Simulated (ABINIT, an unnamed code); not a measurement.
Planning a run of ABINIT 10.8.3 on BAs (P6_3mc). The input:

```
acell 3*1.0 Angstrom
rprim 
  3.390934005812 -0.000000000003 0.000000000000
  -1.695467002904 2.936634991591 0.000000000000
  0.000000000000 0.000000000000 5.609546000000
ntypat 2
znucl 5 33
natom 4
typat 1 1 2 2
xred 
  0.333333333333 0.666666666667 0.374676000000
  0.666666666667 0.333333333333 0.874676000000
  0.333333333333 0.666666666667 0.000323000000
  0.666666666667 0.333333333333 0.500323000000
pp_dirpath "pseudos"
pseudos "B.upf, As.upf"
ecut 44
ngkpt 3 3 2
nshiftk 1
shiftk 0 0 0
kptopt 1
chksymbreak 0
iscf -2
irdden 1
istwfk *1
nband 82
nbdbuf 6
tolwfr 1e-09
nstep 60
prtvol 0
indata_prefix "in"
outdata_prefix "out"
tmpdata_prefix "tmp"
```

```sh
OMP_NUM_THREADS=1 mpirun -n 4 abinit run.abi > log
```

Q: Estimate wall time and host memory on 4 MPI ranks of Arm Neoverse V1, shared host.

It took 23 s; on shared hardware allow 12 s to 46 s. Peak host memory was 0.35 GiB.

[Paths, hosts, dates, memory and timing lines, banners, echoed tables and standing remarks are left out of the program output.]

[Logs are printed without paths, hosts, clocks, repeated set-up lines and the standing remarks that a program may print on its own settings, such as how far it seeks lower states.]

[Runs of the session that timed out or met a known fault of the program may be left out.]

[Hosts, paths, dates, database ids (printed as entryN), source tags and the programs' standing remarks are cut or masked in the printed files.]

[G0W0 gaps are taken among the corrected bands and points alone; a level outside them can change the order at an edge.]

[Where the unnamed code stands beside ABINIT at settings called matched, ABINIT's density can come from a denser mesh and the files from another edition; pairs whose starting gaps differed by over 0.03 eV were left out, so agreement reads better than it is.]
